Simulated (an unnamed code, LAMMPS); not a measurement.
## Relaxing amorphous 50SiO2-50GeO2 (mol %) (96 atoms)

Wanted: the relaxed structure of amorphous 50SiO2-50GeO2 (mol %) (96 atoms) and its electronic structure.

Program: the unnamed code. Level of theory: Kohn-Sham DFT, PBE, PAW (set soft_2), plane waves. Results are calculated unless marked as measured.

## 1. Starting point

The cell holds 96 atoms: 16 Si, 16 Ge and 64 O. Cell: a = 11.415 Å, b = 11.415 Å, c = 11.415 Å, α = 90.0°, β = 90.0°, γ = 90.0°. 96 atoms (16 Si, 16 Ge, 64 O) placed at random at 2.94 g/cm³, melted at 5000 K for 10 ps at fixed volume with the Morse and Coulomb pair potential with partial charges (Pedone, Malavasi, Menziani, Cormack and Segre, J. Phys. Chem. B 110, 11780 (2006)). Quenched from 5000 K to 300 K at 50 K/ps and fixed volume, held 5 ps, then minimised at fixed cell.

Before any run, some limits are plain. The quench rate of 50 K/ps is many orders above laboratory rates, so the cell is likely richer in defects and strain than a real sample. The network of bonds at the start is that of the classical potential that made the cell. Sampling is at Γ alone, for a cell whose shortest periodic width is 11 Å.

## 2. How the cell was made

A classical potential makes the cell.

This step: classical MD, Morse and Coulomb pair potential with partial charges (Pedone, Malavasi, Menziani, Cormack and Segre, J. Phys. Chem. B 110, 11780 (2006)) (LAMMPS 22 Jul 2025 - Update 4).

Input file in.lmp:

```
# melt-quench of Si16Ge16O64
units metal
atom_style charge
boundary p p p
region box block 0 11.4145 0 11.4145 0 11.4145
create_box 3 box
mass 1 28.0850   # Si
mass 2 72.6300   # Ge
mass 3 15.9990   # O
create_atoms 1 random 16 39565 NULL overlap 1.5 maxtry 2000
create_atoms 2 random 16 39572 NULL overlap 1.5 maxtry 2000
create_atoms 3 random 64 39579 NULL overlap 1.5 maxtry 2000
pair_style hybrid/overlay pedone 5.5 coul/long 8.0
pair_coeff * * coul/long
pair_coeff 1 3 pedone 0.340554 2.006700 2.100000 1   # Si-O
pair_coeff 2 3 pedone 0.158118 2.294230 2.261313 5   # Ge-O
pair_coeff 3 3 pedone 0.042395 1.379316 3.618701 22   # O-O
set type 1 charge 2.4
set type 2 charge 2.4
set type 3 charge -1.2
kspace_style pppm 1.0e-4
neigh_modify delay 0 every 1 check yes
thermo_style custom step time temp pe press density
thermo_modify norm yes
timestep 0.002
thermo 100
min_style cg
minimize 1e-4 1e-4 200 2000
reset_timestep 0
velocity all create 5000 39566 mom yes dist gaussian
fix lim all nve/limit 0.05
fix lan all langevin 5000 5000 0.2 39567 zero yes
thermo 500
run 1000 post no
# [... 10 lines left out ...]
thermo 1250
fix md all nvt temp 300 300 0.2
run 2500 post no
unfix md
thermo 100
min_style cg
minimize 0 1e-3 2000 20000
write_dump all custom glass.dump id type xs ys zs modify sort id
```

On the command line:

```console
$ lmp -in in.lmp -log none -nocite
```

Numbers of over 12 decimals in the logs are rounded to 6 here.

Log:

```text
LAMMPS (22 Jul 2025 - Update 4)
Created orthogonal box = (0 0 0) to (11.4145 11.4145 11.4145)
Created 16 atoms
Created 16 atoms
Created 64 atoms
PPPM initialization ...
  G vector (1/distance) = 0.37809743
  grid = 12 12 12
  estimated relative force accuracy = 7.7568743e-05
   Step          Time           Temp          PotEng         Press         Density
         0   0              0              0.81719323     563379.53      2.9425305
        82   0.164          0             -16.910535     -14085.395      2.9425305
Minimization stats:
  Stopping criterion = energy tolerance
[... 36 lines left out ...]
     55000   110            296.39753     -17.112708     -26220.777      2.9425305
     55500   111            302.11331     -17.107688     -19477.99       2.9425305
   Step          Time           Temp          PotEng         Press         Density
     55500   111            302.11331     -17.107688     -19477.99       2.9425305
     55519   111.038        302.11331     -17.148797     -19473.585      2.9425305
Minimization stats:
  Stopping criterion = linesearch alpha is zero
  Energy initial, next-to-last, final =
     -17.1076879289364  -17.1487966082375  -17.1487966082375
  Force two-norm initial, final = 14.125473 0.49886558
  Iterations, force evaluations = 19 71
```

## 3. Single point at the start

The forces at the start show how far the geometry lies from a minimum of this functional.

Input file input.yaml:

```yaml
crystal:
  lattice:
    - [11.4145, 0.0, 0.0]
    - [0.0, 11.4145, 0.0]
    - [0.0, 0.0, 11.4145]
  atoms:
    - { symbol: Si, position: [0.49962, 0.22648, 0.65695] }
    - { symbol: Si, position: [0.46747, 0.15052, 0.9124] }
    - { symbol: Si, position: [0.82518, 0.11087, 0.70457] }
    - { symbol: Si, position: [0.21719, 0.97138, 0.22053] }
    - { symbol: Si, position: [0.71258, 0.88121, 0.73457] }
    - { symbol: Si, position: [0.07932, 0.84512, 0.43162] }
    - { symbol: Si, position: [0.44667, 0.61621, 0.35808] }
    - { symbol: Si, position: [0.8068, 0.31227, 0.89741] }
    - { symbol: Si, position: [0.09478, 0.77724, 0.98578] }
    - { symbol: Si, position: [0.03797, 0.37127, 0.00115] }
    - { symbol: Si, position: [0.72309, 0.71407, 0.13801] }
    - { symbol: Si, position: [0.61276, 0.46768, 0.761] }
    - { symbol: Si, position: [0.07749, 0.4471, 0.63838] }
    - { symbol: Si, position: [0.86098, 0.32817, 0.53227] }
    - { symbol: Si, position: [0.85321, 0.90357, 0.97679] }
    - { symbol: Si, position: [0.52561, 0.52693, 0.10388] }
    - { symbol: Ge, position: [0.08159, 0.96483, 0.6852] }
    - { symbol: Ge, position: [0.68223, 0.52634, 0.50089] }
    - { symbol: Ge, position: [0.21124, 0.2047, 0.63538] }
    - { symbol: Ge, position: [0.06419, 0.22985, 0.37428] }
    - { symbol: Ge, position: [0.55755, 0.16108, 0.38108] }
    - { symbol: Ge, position: [0.64716, 0.26185, 0.11819] }
    - { symbol: Ge, position: [0.8103, 0.78068, 0.49645] }
    - { symbol: Ge, position: [0.30648, 0.24314, 0.26594] }
    - { symbol: Ge, position: [0.16566, 0.57935, 0.41016] }
    - { symbol: Ge, position: [0.57681, 0.86358, 0.34745] }
    - { symbol: Ge, position: [0.99736, 0.10349, 0.12002] }
    - { symbol: Ge, position: [0.1825, 0.68765, 0.76181] }
    - { symbol: Ge, position: [0.32083, 0.3724, 0.99748] }
    - { symbol: Ge, position: [0.48011, 0.71567, 0.81678] }
    - { symbol: Ge, position: [0.35689, 0.89572, 0.00617] }
    - { symbol: Ge, position: [0.98354, 0.59876, 0.17481] }
    - { symbol: O, position: [0.7768, 0.63738, 0.46684] }
    - { symbol: O, position: [0.78531, 0.80902, 0.05569] }
    - { symbol: O, position: [0.00207, 0.13851, 0.26908] }
    - { symbol: O, position: [0.17447, 0.39354, 0.97121] }
    - { symbol: O, position: [0.56277, 0.18762, 0.53349] }
    - { symbol: O, position: [0.58851, 0.40156, 0.12596] }
    - { symbol: O, position: [0.8361, 0.6385, 0.18665] }
    - { symbol: O, position: [0.93966, 0.41373, 0.61971] }
    - { symbol: O, position: [0.12503, 0.82601, 0.72931] }
    - { symbol: O, position: [0.7707, 0.28216, 0.03251] }
    - { symbol: O, position: [0.1185, 0.56681, 0.69838] }
    - { symbol: O, position: [0.83667, 0.20724, 0.6013] }
    - { symbol: O, position: [0.14111, 0.18824, 0.5] }
    - { symbol: O, position: [0.12779, 0.47225, 0.5066] }
    - { symbol: O, position: [0.64478, 0.20439, 0.25899] }
    - { symbol: O, position: [0.03093, 0.23624, 0.05502] }
    - { symbol: O, position: [0.06813, 0.57671, 0.29619] }
    - { symbol: O, position: [0.94707, 0.03352, 0.71232] }
    - { symbol: O, position: [0.94606, 0.30122, 0.42689] }
    - { symbol: O, position: [0.77338, 0.90732, 0.8613] }
    - { symbol: O, position: [0.2639, 0.0966, 0.26594] }
    - { symbol: O, position: [0.13733, 0.71993, 0.46476] }
    - { symbol: O, position: [0.41491, 0.4907, 0.01911] }
    - { symbol: O, position: [0.12633, 0.67016, 0.90118] }
    - { symbol: O, position: [0.7984, 0.80652, 0.64648] }
    - { symbol: O, position: [0.33614, 0.69794, 0.75911] }
    - { symbol: O, position: [0.14899, 0.89578, 0.31825] }
    - { symbol: O, position: [0.8071, 0.19364, 0.81898] }
    - { symbol: O, position: [0.56176, 0.18305, 0.016] }
    - { symbol: O, position: [0.68882, 0.8544, 0.44837] }
    - { symbol: O, position: [0.54135, 0.01071, 0.35276] }
    - { symbol: O, position: [0.54019, 0.35759, 0.70057] }
    - { symbol: O, position: [0.58868, 0.8098, 0.75297] }
    - { symbol: O, position: [0.17806, 0.07836, 0.71069] }
    - { symbol: O, position: [0.98146, 0.85092, 0.94474] }
    - { symbol: O, position: [0.32986, 0.30002, 0.13093] }
    - { symbol: O, position: [0.17644, 0.30521, 0.30695] }
    - { symbol: O, position: [0.40357, 0.02974, 0.95109] }
    - { symbol: O, position: [0.64876, 0.79259, 0.23101] }
    - { symbol: O, position: [0.31474, 0.58006, 0.38747] }
    - { symbol: O, position: [0.11774, 0.00974, 0.12377] }
    - { symbol: O, position: [0.38046, 0.26446, 0.91] }
    - { symbol: O, position: [0.14338, 0.33087, 0.68478] }
    - { symbol: O, position: [0.67048, 0.52994, 0.65023] }
    - { symbol: O, position: [0.99687, 0.47288, 0.09119] }
    - { symbol: O, position: [0.47143, 0.75683, 0.37499] }
    [... 12 atom lines left out ...]
    - { symbol: O, position: [0.70762, 0.40205, 0.84518] }
    - { symbol: O, position: [0.4321, 0.24009, 0.34455] }
    - { symbol: O, position: [0.47078, 0.57715, 0.22432] }
    - { symbol: O, position: [0.93782, 0.81925, 0.42627] }
    - { symbol: O, position: [0.53898, 0.57493, 0.81771] }
    - { symbol: O, position: [0.63033, 0.62243, 0.07726] }
kpoints:
  mp_grid: { grid: [1, 1, 1] }
hamiltonian:
  xc: pbe
scf:
  occupations: { method: fermi_dirac, width: 0.025 }
output:
  forces: true
```

On the command line:

```console
$ dft run input.yaml --threads 4 --pin off --max-ram 8192MiB --backend cpu --events-out ev --progress --plain --runs-dir out
```

Log:

```text
Engine: dft, aarch64-unknown-linux-gnu
Pseudopotentials: kind: paw
Pseudopotential: Si, paw, valence charge 4, recommended cutoff 420 eV (normal), Si.paw
Pseudopotential: Ge, paw, valence charge 14, recommended cutoff 420 eV (normal), Ge.paw
Pseudopotential: O, paw, valence charge 6, recommended cutoff 420 eV (normal), O.paw
[... 5 lines on functional and potentials left out ...]
Crystal: 96 atoms, lattice volume = 1487.204 Å³
Basis set: ecut = 420 eV, 28991 PW (Γ), exchange–correlation on 160×160×160 points (8 copies of the dense FFT grid, shifted against one another)
Bands: 432, of which v1, the nominal top of the filled ones, is band 336 counted from 1 (335 counted from 0)
Symmetry: 1 space group operations
Space group: P1 (ITA 1), of the structure as read, at distance tolerance 1.1e-4 Å
k-points: 1
[... 7 lines on functional and potentials left out ...]
Initial density: superposition of atomic densities (neutral atoms: chi_scale 0, normalization atom), corrected by the library's trained network
Initial wavefunctions: pseudopotential atomic-orbital guess
Functional: x = pbe(κ = 0.804, μ = 0.219515), c = pbe(β = 0.066725)
SCF iter   1: F=—  HF=-115244.798845 eV  |F-HF|=—  |Δ(HF+E_count)|=         —  Δρ=2.53e-3  dr2=1.07e-1  ethr=1.77e-3  ⟨swp⟩=5.0  Hψ=1659  notcnv=0  defer=80
preconditioner: auto → Resta (q_TF=auto, 2.390 Å⁻¹)  ε∞=2.7  [insulator: Δε(μ)=2.831 eV  Ē_g=19.332 eV  σ=0.025 eV  W_gap=1.00  n_scr=340 (ndim 8)  ℏωp=25.0 eV  f_vac=0.264  D(μ)=0.00/eV (n_scr^D=0)  ε∞_Penn≈2.7]
SCF iter   2: F=—  HF=-115244.814240 eV  |F-HF|=—  |Δ(HF+E_count)|=   1.54e-2  Δρ=1.31e-3  dr2=2.52e-2  ethr=1.60e-5  ⟨swp⟩=3.0  Hψ=680  notcnv=0  defer=90
SCF iter   3: F=—  HF=-115244.814473 eV  |F-HF|=—  |Δ(HF+E_count)|=   2.34e-4  Δρ=6.25e-4  dr2=5.96e-3  ethr=3.75e-6  ⟨swp⟩=2.0  Hψ=602  notcnv=0  defer=47
automatic band count: iteration 3 solves 389 bands in place of 432: the levels show a gap, and the empty bands left out lie too high to hold charge; the band table lists the bands solved (type scf.n_extra_bands for more)
SCF iter   4: F=—  HF=-115244.813713 eV  |F-HF|=—  |Δ(HF+E_count)|=   7.61e-4  Δρ=1.64e-4  dr2=5.41e-4  ethr=8.87e-7  ⟨swp⟩=2.0  Hψ=546  notcnv=0  defer=47
SCF iter   5: F=—  HF=-115244.813684 eV  |F-HF|=—  |Δ(HF+E_count)|=   2.92e-5  Δρ=1.10e-4  dr2=1.67e-4  ethr=8.06e-8  ⟨swp⟩=3.0  Hψ=577  notcnv=0  defer=47
SCF iter   6: F=—  HF=-115244.813648 eV  |F-HF|=—  |Δ(HF+E_count)|=   3.61e-5  Δρ=3.80e-5  dr2=2.21e-5  ethr=2.49e-8  ⟨swp⟩=2.0  Hψ=609  notcnv=0  defer=47
SCF iter   7: F=—  HF=-115244.813619 eV  |F-HF|=—  |Δ(HF+E_count)|=   2.87e-5  Δρ=1.44e-5  dr2=3.39e-6  ethr=3.29e-9  ⟨swp⟩=2.0  Hψ=699  notcnv=0  defer=47
SCF iter   8: F=—  HF=-115244.813619 eV  |F-HF|=—  |Δ(HF+E_count)|=   2.37e-7  Δρ=7.59e-6  dr2=7.20e-7  ethr=5.04e-10  ⟨swp⟩=2.0  Hψ=677  notcnv=0  defer=47
SCF iter   9: F=-115244.813619 eV  HF=-115244.813619 eV  |F-HF|=4.62e-8  |Δ(HF+E_count)|=   1.77e-7  Δρ=2.21e-6  dr2=7.01e-8  ethr=1.49e-11  ⟨swp⟩=3.0  Hψ=1339  notcnv=0
SCF 1 converged in 9 iterations: F = -115244.813619 eV  dr2 = 7.01e-8
  greatest PAW one-centre occupation: 0.999 electrons in one spin orbital (limit 2), on the Ge atom at site 19 (counted from 0), in its partial waves of l = 2
SCF converged after 9 iterations
Free energy (F): -115244.813619 eV
Harris-Foulkes:  -115244.813619 eV  (|F-HF|=4.62e-8)
Internal energy: -115244.813619 eV  (E = F + TS)
E sigma→0 (E₀):  -115244.813619 eV
Fermi energy:    3.514280 eV
--- Per-component energies (eV) ---
  E_band       = -5960.719709
  E_kinetic    = 13837.089928
  E_local      = -90296.315927  (includes V_loc(G=0)·N_el)
  E_nonlocal   = 10292.996189
  E_hartree    = 37790.077136
  E_xc         = -6792.491385
  E_vxc        = -7785.430313  (∫ρ·V_xc dr)
  E_paw        = -50814.594252  (= ΣΔE_a)
  E_vpaw       = -7589.366757  (= ΣTr[D̂ρ^β])
  E_aug_tail   = 0.168571  (compensation charges beyond the density's cutoff)
  E_ewald      = -29261.743878
  E_smearing   = -0.000000  (= −TS)
  E_closure    = 0.000000  (closes the sum)
  Σ components = -115244.813619   (vs F -115244.813619, Δ=0.00e0)
--- Forces (eV/Å), atoms counted from 1 ---
  atom   1  Si    -0.61680961     0.75541476     1.08047125
  atom   2  Si     0.32480222     1.05757409     1.02892044
  atom   3  Si     1.27207215     0.01907901     0.21369110
  atom   4  Si    -0.87703836     1.77262365    -0.78599817
  atom   5  Si     0.74237053    -0.23838195    -0.06667783
  atom   6  Si    -0.10842503    -0.71631794     0.49811490
  atom   7  Si     1.44866261     0.53928801    -0.67719576
  atom   8  Si    -0.89453010    -0.30276075    -0.10641724
  atom   9  Si    -0.08496331     0.24405059     0.33439487
  atom  10  Si    -0.52786359    -1.13096778     1.48877553
  atom  11  Si     0.04143990     0.22266288     0.53793965
  atom  12  Si     0.11503375    -1.40566025    -1.09968192
  atom  13  Si     0.10806891    -0.47609990    -1.67324997
  atom  14  Si     1.70069308     0.11418094     1.78062583
[...]
atom  95  O     -0.33824621    -0.27182098     1.08327182
  atom  96  O     -0.11373830    -0.03134914    -1.01898580
  max |Σ_I F_I| component: 3.85e-5 eV/Å
```

Elapsed: 14 s, on 4 threads of Arm Neoverse V2, shared host; peak memory 2 GiB.

Numbers from this run:

```yaml
free_energy: -115244.8136 eV
free_energy_per_atom: -1200.4668 eV/atom
scf_cycles: 9
r_m_s_force_component: 0.7501 eV/Å
longest_force: 2.465 eV/Å
fermi_energy: 3.514 eV
```

The r.m.s. force component of 0.75 eV/Å sets the starting point.

Length of the force by element:

| element | coordination | atoms | mean length of the force (eV/Å) | spread | least | most |
| --- | --- | --- | --- | --- | --- | --- |
| Ge | all | 16 | 1.36 | 0.360 | 0.538 | 1.97 |
| O | all | 64 | 1.12 | 0.465 | 0.207 | 2.45 |
| Si | all | 16 | 1.41 | 0.549 | 0.423 | 2.46 |

(Continued in part 2 of 4.)

[Logs are printed without paths, hosts, clocks, repeated set-up lines and the standing remarks that a program may print on its own settings, such as how far it seeks lower states.]

[Hosts, paths, dates, database ids (printed as entryN), source tags and the programs' standing remarks are cut or masked in the printed files.]
